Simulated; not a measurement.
# hypothetical Cs2VS2: parallel and opposed starts

Does hypothetical Cs2VS2 prefer parallel or opposed moments?

Method: LDA with U = 3.2 eV on V d; plane-wave spin-polarised DFT, collinear, default PAW files, relaxation of atoms and cell.

Most raw output is cut from this account.

In doubt: couplings from runs with rigid moments are approximate, which bears on exchange couplings and what follows from them.

## (1) Starting point

Symmetry: I4/mmm, No. 139, tetragonal system. Conventional cell: a = 4.511 Å, b = 4.511 Å, c = 13.913 Å, α = 90.00°, β = 90.00°, γ = 90.00°. Nearest to Cs lie 5 S at 3.13 to 3.21 Å. Nearest to V lie 2 S at 1.73 Å. S has 1 V at 1.73 Å and 5 Cs at 3.13 to 3.21 Å nearest. invented: Cs2NiO2 (I4/mmm) with V for Ni, S for O. Farther neighbours and most contacts between anions are not listed.

## (2) Coarse relaxation

Lattice and positions are set free, within the symmetry that the program keeps.

input.yaml

```yaml
crystal:
  lattice:
    - [-2.255617, 2.255617, 6.956368]
    - [2.255617, -2.255617, 6.956368]
    - [2.255617, 2.255617, -6.956368]
  atoms:
    - { symbol: Cs, position: [0.34920921, 0.34920921, 0.0] }
    - { symbol: Cs, position: [0.65079079, 0.65079079, 0.0] }
    - { symbol: V, position: [0.0, 0.0, 0.0], spin: 2.0 }
    - { symbol: S, position: [0.12434534, 0.12434534, 0.0] }
    - { symbol: S, position: [0.87565466, 0.87565466, 0.0] }
magnetization:
  spin_polarized: true
kpoints:
  mp_grid: { grid: [6, 6, 6] }
hamiltonian:
  xc: lda
  hubbard:
    sites: [{ species: V, l: d, u_eff: 3.2 }]
    projectors: ortho-atomic
scf:
  occupations: { method: fermi_dirac, width: 0.05 }
  lower_state_search: "off"
relax:
  adjacent_minimum: "off"
  f_tol: 0.05
  max_steps: 40
  cell: { stress_tol: 0.5 }
```

The run is started by

```console
dft run input.yaml --threads 4 --pin off --max-ram 8192MiB --backend cpu --events-out ev --progress --plain --runs-dir out
```

The job ended after 29 s (4 threads of Arm Neoverse V2, shared host; peak memory 0.77 GiB; 1.9 min of CPU time).

The steps of the relaxation:

```csv
step,energy less that of the first step (eV),largest force component (eV/Å),pressure (GPa),volume (Å³)
1,0.0000,17.7270,30.16,141.57
2,-5.9582,3.8225,11.91,151.33
3,-6.9831,1.6989,4.58,169.60
4,-7.2656,0.3713,1.07,184.09
5,-7.2912,0.0544,0.15,189.30
6,-7.2936,0.0052,-0.04,190.37
7*,-7.3355,0.0086,0.32,190.37
8,-7.3431,0.0349,0.06,193.46
9*,-7.3433,0.0349,0.06,193.46
```

Relaxation steps marked * repeat the geometry before them on a plane-wave basis chosen anew for their cell, so energy and pressure can jump there.

Forces are held to the 16 operations that the run works with; a distortion that breaks them can't arise in this run.

```csv
cell as run,before,after,change
a (Å),7.653,8.866,+15.8 %
b (Å),7.653,8.866,+15.8 %
c (Å),7.653,8.866,+15.8 %
α (°),145.72,148.14,+1.7 %
β (°),145.72,148.14,+1.7 %
γ (°),49.27,45.67,-7.3 %
volume (Å³/atom),28.31,38.69,+36.7 %
```

The atoms that moved most (Å, as changes of fractional coordinates times the final cell):

```csv
atom,dx,dy,dz,length
S4,0.000,0.000,0.182,0.182
S5,0.000,0.000,-0.182,0.182
Cs2,0.000,0.000,0.082,0.082
Cs1,0.000,0.000,-0.082,0.082
```

The relaxation ends with a largest force component of 0.035 eV/Å and a pressure of 0.06 GPa.

## (3) Relaxation

This relaxation starts from the cell in which the run before ended, with a plane-wave basis chosen for that cell.

input.yaml, the sections that differ from step 2:

```yaml
crystal:
  lattice:
    - [-2.43294824, 2.43294824, 8.17075734]
    - [2.43294824, -2.43294824, 8.17075734]
    - [2.43294824, 2.43294824, -8.17075734]
  atoms:
    - { symbol: Cs, position: [0.34421562, 0.34421562, 0.0] }
    - { symbol: Cs, position: [0.65578438, 0.65578438, 0.0] }
    - { symbol: V, position: [0.0, 0.0, 0.0], spin: 2.0 }
    - { symbol: S, position: [0.13550304, 0.13550304, 0.0] }
    - { symbol: S, position: [0.86449696, 0.86449696, 0.0] }
kpoints:
  mp_grid: { grid: [8, 8, 8] }
relax:
  adjacent_minimum: "off"
  f_tol: 0.01
  max_steps: 60
  cell: {}
# magnetization, hamiltonian, scf: as in step 2
```

Run time: 30 s. Hardware: 4 threads; peak memory 1 GiB.

Relaxation path:

```csv
step,energy less that of the first step (eV),largest force component (eV/Å),pressure (GPa),volume (Å³)
1,0.0000,0.0350,0.06,193.46
2,-0.0004,0.0028,0.01,193.55
3,-0.0005,0.0055,0.00,193.58
4*,-0.0005,0.0055,0.00,193.58
```

Relaxation steps marked * repeat the geometry before them on a plane-wave basis chosen anew for their cell, so energy and pressure can jump there.

The run keeps the 16 symmetry operations that it works with, so distortions that break them were not tested.

```csv
"conventional cell, symmetrised",before,after,change
a (Å),4.866,4.860,-0.1 %
b (Å),4.866,4.860,-0.1 %
c (Å),16.342,16.391,+0.3 %
volume (Å³/atom),38.69,38.72,+0.1 %
```

Final coordinates:

```cif
data_structure
_symmetry_space_group_name_H-M 'P 1'
_symmetry_Int_Tables_number 1
_cell_length_a 8.8870
_cell_length_b 8.8870
_cell_length_c 8.8870
_cell_angle_alpha 148.263
_cell_angle_beta 148.263
_cell_angle_gamma 45.498
_cell_volume 193.58
loop_
_atom_site_label
_atom_site_type_symbol
_atom_site_fract_x
_atom_site_fract_y
_atom_site_fract_z
_atom_site_occupancy
Cs1 Cs 0.34434 0.34434 0.00000 1
Cs2 Cs 0.65566 0.65566 0.00000 1
V3 V 0.00000 0.00000 0.00000 1
S4 S 0.13530 0.13530 0.00000 1
S5 S 0.86470 0.86470 0.00000 1
```

The cell grew by 0.1 % in volume.

## (4) Start 1: ferro +

The first start has every moment pointing the same way.

input.yaml, the sections that differ from step 3:

```yaml
crystal:
  lattice:
    - [-2.43001796, 2.43001796, 8.19569246]
    - [2.43001796, -2.43001796, 8.19569246]
    - [2.43001796, 2.43001796, -8.19569246]
  atoms:
    - { symbol: Cs, position: [0.34433921, 0.34433921, 0.0] }
    - { symbol: Cs, position: [0.65566079, 0.65566079, 0.0] }
    - { symbol: V, position: [0.0, 0.0, 0.0], spin: 2.0 }
    - { symbol: S, position: [0.13530284, 0.13530284, 0.0] }
    - { symbol: S, position: [0.86469716, 0.86469716, 0.0] }
scf:
  occupations: { method: fermi_dirac, width: 0.05 }
checkpoint:
  write: ground.run
  compress: false
  write_wavefunctions: false
  write_every: 100000
# magnetization, kpoints, hamiltonian: as in step 3
# relax: removed
```

Elapsed: 76 s, on 4 threads; peak memory 3.3 GiB.

Site moment by atom:

```csv
atom,site moment (μB)
Cs1,0.00
Cs2,0.00
V3,2.19
S4,-0.10
S5,-0.10
```

The run ends ferromagnetic, with moments up to 2.19 μB.

## (5) Start 2: antiferro q=(0,0,1/2) +−

Wavevectors q are in fractions of the reciprocal vectors of the first cell as typed.

Now an order with opposed moments, at the same cutoff and smearing.

To compare like with like, the orbital state of the lowest run so far is carried over.

The cell is doubled to 10 atoms to hold this order.

input.yaml

```yaml
crystal:
  lattice:
    - [-2.43001796, 2.43001796, 8.19569246]
    - [2.43001796, -2.43001796, 8.19569246]
    - [4.86003592, 4.86003592, -16.39138492]
  atoms:
    - { symbol: Cs, position: [0.34433921, 0.34433921, 0.0] }
    - { symbol: Cs, position: [0.34433921, 0.34433921, 0.5] }
    - { symbol: Cs, position: [0.65566079, 0.65566079, 0.0] }
    - { symbol: Cs, position: [0.65566079, 0.65566079, 0.5] }
    - { symbol: V, position: [0.0, 0.0, 0.0], spin: 2.0 }
    - { symbol: V, position: [0.0, 0.0, 0.5], spin: -2.0 }
    - { symbol: S, position: [0.13530284, 0.13530284, 0.0] }
    - { symbol: S, position: [0.13530284, 0.13530284, 0.5] }
    - { symbol: S, position: [0.86469716, 0.86469716, 0.0] }
    - { symbol: S, position: [0.86469716, 0.86469716, 0.5] }
magnetization:
  spin_polarized: true
kpoints:
  mp_grid: { grid: [8, 8, 4] }
hamiltonian:
  xc: lda
  hubbard:
    occupation_matrices:
      a2_more:
        matrix:
          - [0.8148, 0.0, 0.0, 0.0, 0.0]
          - [0.0, 0.2557, 0.0, 0.0, 0.0]
          - [0.0, 0.0, 0.2557, 0.0, 0.0]
          - [0.0, 0.0, 0.0, 0.9919, 0.0]
          - [0.0, 0.0, 0.0, 0.0, 0.9907]
      a2_less:
        matrix:
          - [0.1252, 0.0, 0.0, 0.0, 0.0]
          - [0.0, 0.1128, 0.0, 0.0, 0.0]
          - [0.0, 0.0, 0.1128, 0.0, 0.0]
          - [0.0, 0.0, 0.0, 0.002, 0.0]
          - [0.0, 0.0, 0.0, 0.0, 0.002]
    sites:
      - { site: 4, l: d, u_eff: 3.2, starting_ns: [{ spin: up, occupation_matrix: a2_more }, { spin: down, occupation_matrix: a2_less }] }
      - { site: 5, l: d, u_eff: 3.2, starting_ns: [{ spin: up, occupation_matrix: a2_less }, { spin: down, occupation_matrix: a2_more }] }
    projectors: ortho-atomic
scf:
  occupations: { method: fermi_dirac, width: 0.05 }
  lower_state_search: "off"
checkpoint:
  write: ground.run
  compress: false
  write_wavefunctions: false
  write_every: 100000
```

The job ended after 28 s (4 threads; peak memory 2.2 GiB).

Site moment by atom:

```csv
atom,site moment (μB)
Cs1,0.00
Cs2,0.00
Cs3,0.00
Cs4,0.00
V5,2.18
V6,-2.18
S7,-0.11
S8,0.11
S9,-0.11
S10,0.11
```

The run ends antiferromagnetic, with moments up to 2.18 μB, 6.27 meV an atom below the first run in free energy.

## (6) Run 3 (antiferro q=(0,1/2,0) +−)

A self-consistent run from these starting moments shows which magnetic state they lead to.

The shells start from the occupation matrices of the lowest run so far, in the hope that the orders share one orbital state.

The cell is doubled to 10 atoms to hold this order.

This run holds the same structure in another cell (b 8.887 → 17.774 Å, c 17.774 → 8.887 Å).

input.yaml

```yaml
crystal:
  lattice:
    - [-2.43001796, 2.43001796, 8.19569246]
    - [4.86003592, -4.86003592, 16.39138492]
    - [2.43001796, 2.43001796, -8.19569246]
  atoms:
    - { symbol: Cs, position: [0.34433921, 0.172169605, 0.0] }
    - { symbol: Cs, position: [0.34433921, 0.672169605, 0.0] }
    - { symbol: Cs, position: [0.65566079, 0.327830395, 0.0] }
    - { symbol: Cs, position: [0.65566079, 0.827830395, 0.0] }
    - { symbol: V, position: [0.0, 0.0, 0.0], spin: 2.0 }
    - { symbol: V, position: [0.0, 0.5, 0.0], spin: -2.0 }
    - { symbol: S, position: [0.13530284, 0.06765142, 0.0] }
    - { symbol: S, position: [0.13530284, 0.56765142, 0.0] }
    - { symbol: S, position: [0.86469716, 0.43234858, 0.0] }
    - { symbol: S, position: [0.86469716, 0.93234858, 0.0] }
magnetization:
  spin_polarized: true
kpoints:
  mp_grid: { grid: [8, 4, 8] }
hamiltonian:
  xc: lda
  hubbard:
    occupation_matrices:
      a2_more:
        matrix:
          - [0.8061, 0.0, 0.0, 0.0, -0.0001]
          - [0.0, 0.2582, -0.0001, 0.0, 0.0]
          - [0.0, -0.0001, 0.2582, 0.0, 0.0]
          - [0.0, 0.0, 0.0, 0.9892, 0.0]
          - [-0.0001, 0.0, 0.0, 0.0, 0.991]
      a2_less:
        matrix:
          - [0.1315, 0.0, 0.0, 0.0, 0.0]
          - [0.0, 0.113, 0.0, 0.0, 0.0]
          - [0.0, 0.0, 0.113, 0.0, 0.0]
          - [0.0, 0.0, 0.0, 0.0027, 0.0]
          - [0.0, 0.0, 0.0, 0.0, 0.002]
    sites:
      - { site: 4, l: d, u_eff: 3.2, starting_ns: [{ spin: up, occupation_matrix: a2_more }, { spin: down, occupation_matrix: a2_less }] }
      - { site: 5, l: d, u_eff: 3.2, starting_ns: [{ spin: up, occupation_matrix: a2_less }, { spin: down, occupation_matrix: a2_more }] }
    projectors: ortho-atomic
scf:
  occupations: { method: fermi_dirac, width: 0.05 }
  lower_state_search: "off"
checkpoint:
  write: ground.run
  compress: false
  write_wavefunctions: false
  write_every: 100000
```

Run time: 48 s. Hardware: 4 threads; peak memory 4 GiB.

Site moment by atom:

```csv
atom,site moment (μB)
Cs1,0.00
Cs2,0.00
Cs3,0.00
Cs4,0.00
V5,2.19
V6,-2.19
S7,-0.11
S8,0.11
S9,0.11
S10,-0.11
```

The run ends antiferromagnetic, with moments up to 2.19 μB, 3.29 meV an atom below the first run in free energy.

## (7) Order 4, typed as ferro +

The density is converged from the given moments; the state reached depends on that start.

The same order again, its shells started from the orbital state of the lowest run.

input.yaml

```yaml
crystal:
  lattice:
    - [-2.43001796, 2.43001796, 8.19569246]
    - [2.43001796, -2.43001796, 8.19569246]
    - [2.43001796, 2.43001796, -8.19569246]
  atoms:
    - { symbol: Cs, position: [0.34433921, 0.34433921, 0.0] }
    - { symbol: Cs, position: [0.65566079, 0.65566079, 0.0] }
    - { symbol: V, position: [0.0, 0.0, 0.0], spin: 2.0 }
    - { symbol: S, position: [0.13530284, 0.13530284, 0.0] }
    - { symbol: S, position: [0.86469716, 0.86469716, 0.0] }
magnetization:
  spin_polarized: true
kpoints:
  mp_grid: { grid: [8, 8, 8] }
hamiltonian:
  xc: lda
  hubbard:
    occupation_matrices:
      a2_more:
        matrix:
          - [0.8061, 0.0, 0.0, 0.0, -0.0001]
          - [0.0, 0.2582, -0.0001, 0.0, 0.0]
          - [0.0, -0.0001, 0.2582, 0.0, 0.0]
          - [0.0, 0.0, 0.0, 0.9892, 0.0]
          - [-0.0001, 0.0, 0.0, 0.0, 0.991]
      a2_less:
        matrix:
          - [0.1315, 0.0, 0.0, 0.0, 0.0]
          - [0.0, 0.113, 0.0, 0.0, 0.0]
          - [0.0, 0.0, 0.113, 0.0, 0.0]
          - [0.0, 0.0, 0.0, 0.0027, 0.0]
          - [0.0, 0.0, 0.0, 0.0, 0.002]
    sites:
      - { site: 2, l: d, u_eff: 3.2, starting_ns: [{ spin: up, occupation_matrix: a2_more }, { spin: down, occupation_matrix: a2_less }] }
    projectors: ortho-atomic
scf:
  occupations: { method: fermi_dirac, width: 0.05 }
  lower_state_search: "off"
checkpoint:
  write: ground.run
  compress: false
  write_wavefunctions: false
  write_every: 100000
```

It took 14 s on 4 threads; peak memory 1.2 GiB; 55 s of CPU time.

The run ends ferromagnetic, with moments up to 2.19 μB.

It ends on the same state as the earlier run of this order.

## (8) The states side by side

Lowest of the starts tried; no proof of the ground state. Ranking, by row:

```csv
typed order,final state,order kept,energy over the lowest (meV an atom),energy (meV a magnetic atom),largest moment (μB),net moment (μB a cell),atoms
"antiferro q=(0,0,1/2) +-",antiferromagnetic,yes,0,0,2.183,0,10
"antiferro q=(0,1/2,0) +-",antiferromagnetic,yes,2.979,14.89,2.19,0,10
ferro +,ferromagnetic,yes,6.266,31.33,2.194,3,5
```

## (9) Do the couplings give these energies?

Couplings from a run on the lowest state (rigid moments), for some of the shells:

```csv
pair,distance (Å),mean J (meV),range within the shell (meV)
V–V,4.86,-4.00,0
V–V,6.87,-0.0123,0
V–V,8.89,0.0384,0
V–V,9.72,0.0574,0
```

With E = −Σ J e·e over ordered pairs, summed pair by pair out to 10.87 Å, the orders cost (meV a magnetic atom):

```csv
typed order,self-consistent,from the couplings
"antiferro q=(0,0,1/2) +-",0.0,0.0
"antiferro q=(0,1/2,0) +-",14.9,15.9
ferro +,31.3,31.7
```

## (10) Outcome

| Property | Result |
| --- | --- |
| lowest state found | antiferromagnetic (typed antiferro q=(0,0,1/2) +−) |
| largest site moment in that state | 2.18 μB |
| net moment a cell in that state | 0 μB |
| next state | antiferromagnetic, 14.9 meV a magnetic atom higher |

What this shows: Of the runs that finished, the antiferromagnetic state from the start «antiferro q=(0,0,1/2) +−» lies lowest, with moments up to 2.18 μB, 15 meV a magnetic atom below the next, another antiferromagnetic state. The moments on V change by no more than 1 % between the orders, so they keep their size. The couplings rank the orders as the self-consistent runs do; the largest miss is 1.01 meV, on an order at 14.9 meV. Over both relaxations the volume changed by +36.7 %. The shortest V–V distance went from 4.51 to 4.86 Å.

What this leaves open: Only the starts of this study were tried, which is no proof of the ground state: further patterns and wavevectors are not in the ranking. The program's own search for lower states was off in the run that this rests on. The compound is invented; its stability against other structures was not tested.

[Logs and program files are shortened in this print: banners, set-up blocks, solver, clock and traceback lines can be left out without a mark of their own.]

[Logs are printed without paths, hosts, clocks, repeated set-up lines and the standing remarks that a program may print on its own settings, such as how far it seeks lower states.]

[Hosts, paths, dates, database ids (printed as entryN), source tags and the programs' standing remarks are cut or masked in the printed files.]

[Where a cell is said to come from a database of computed structures, the database is the Materials Project.]
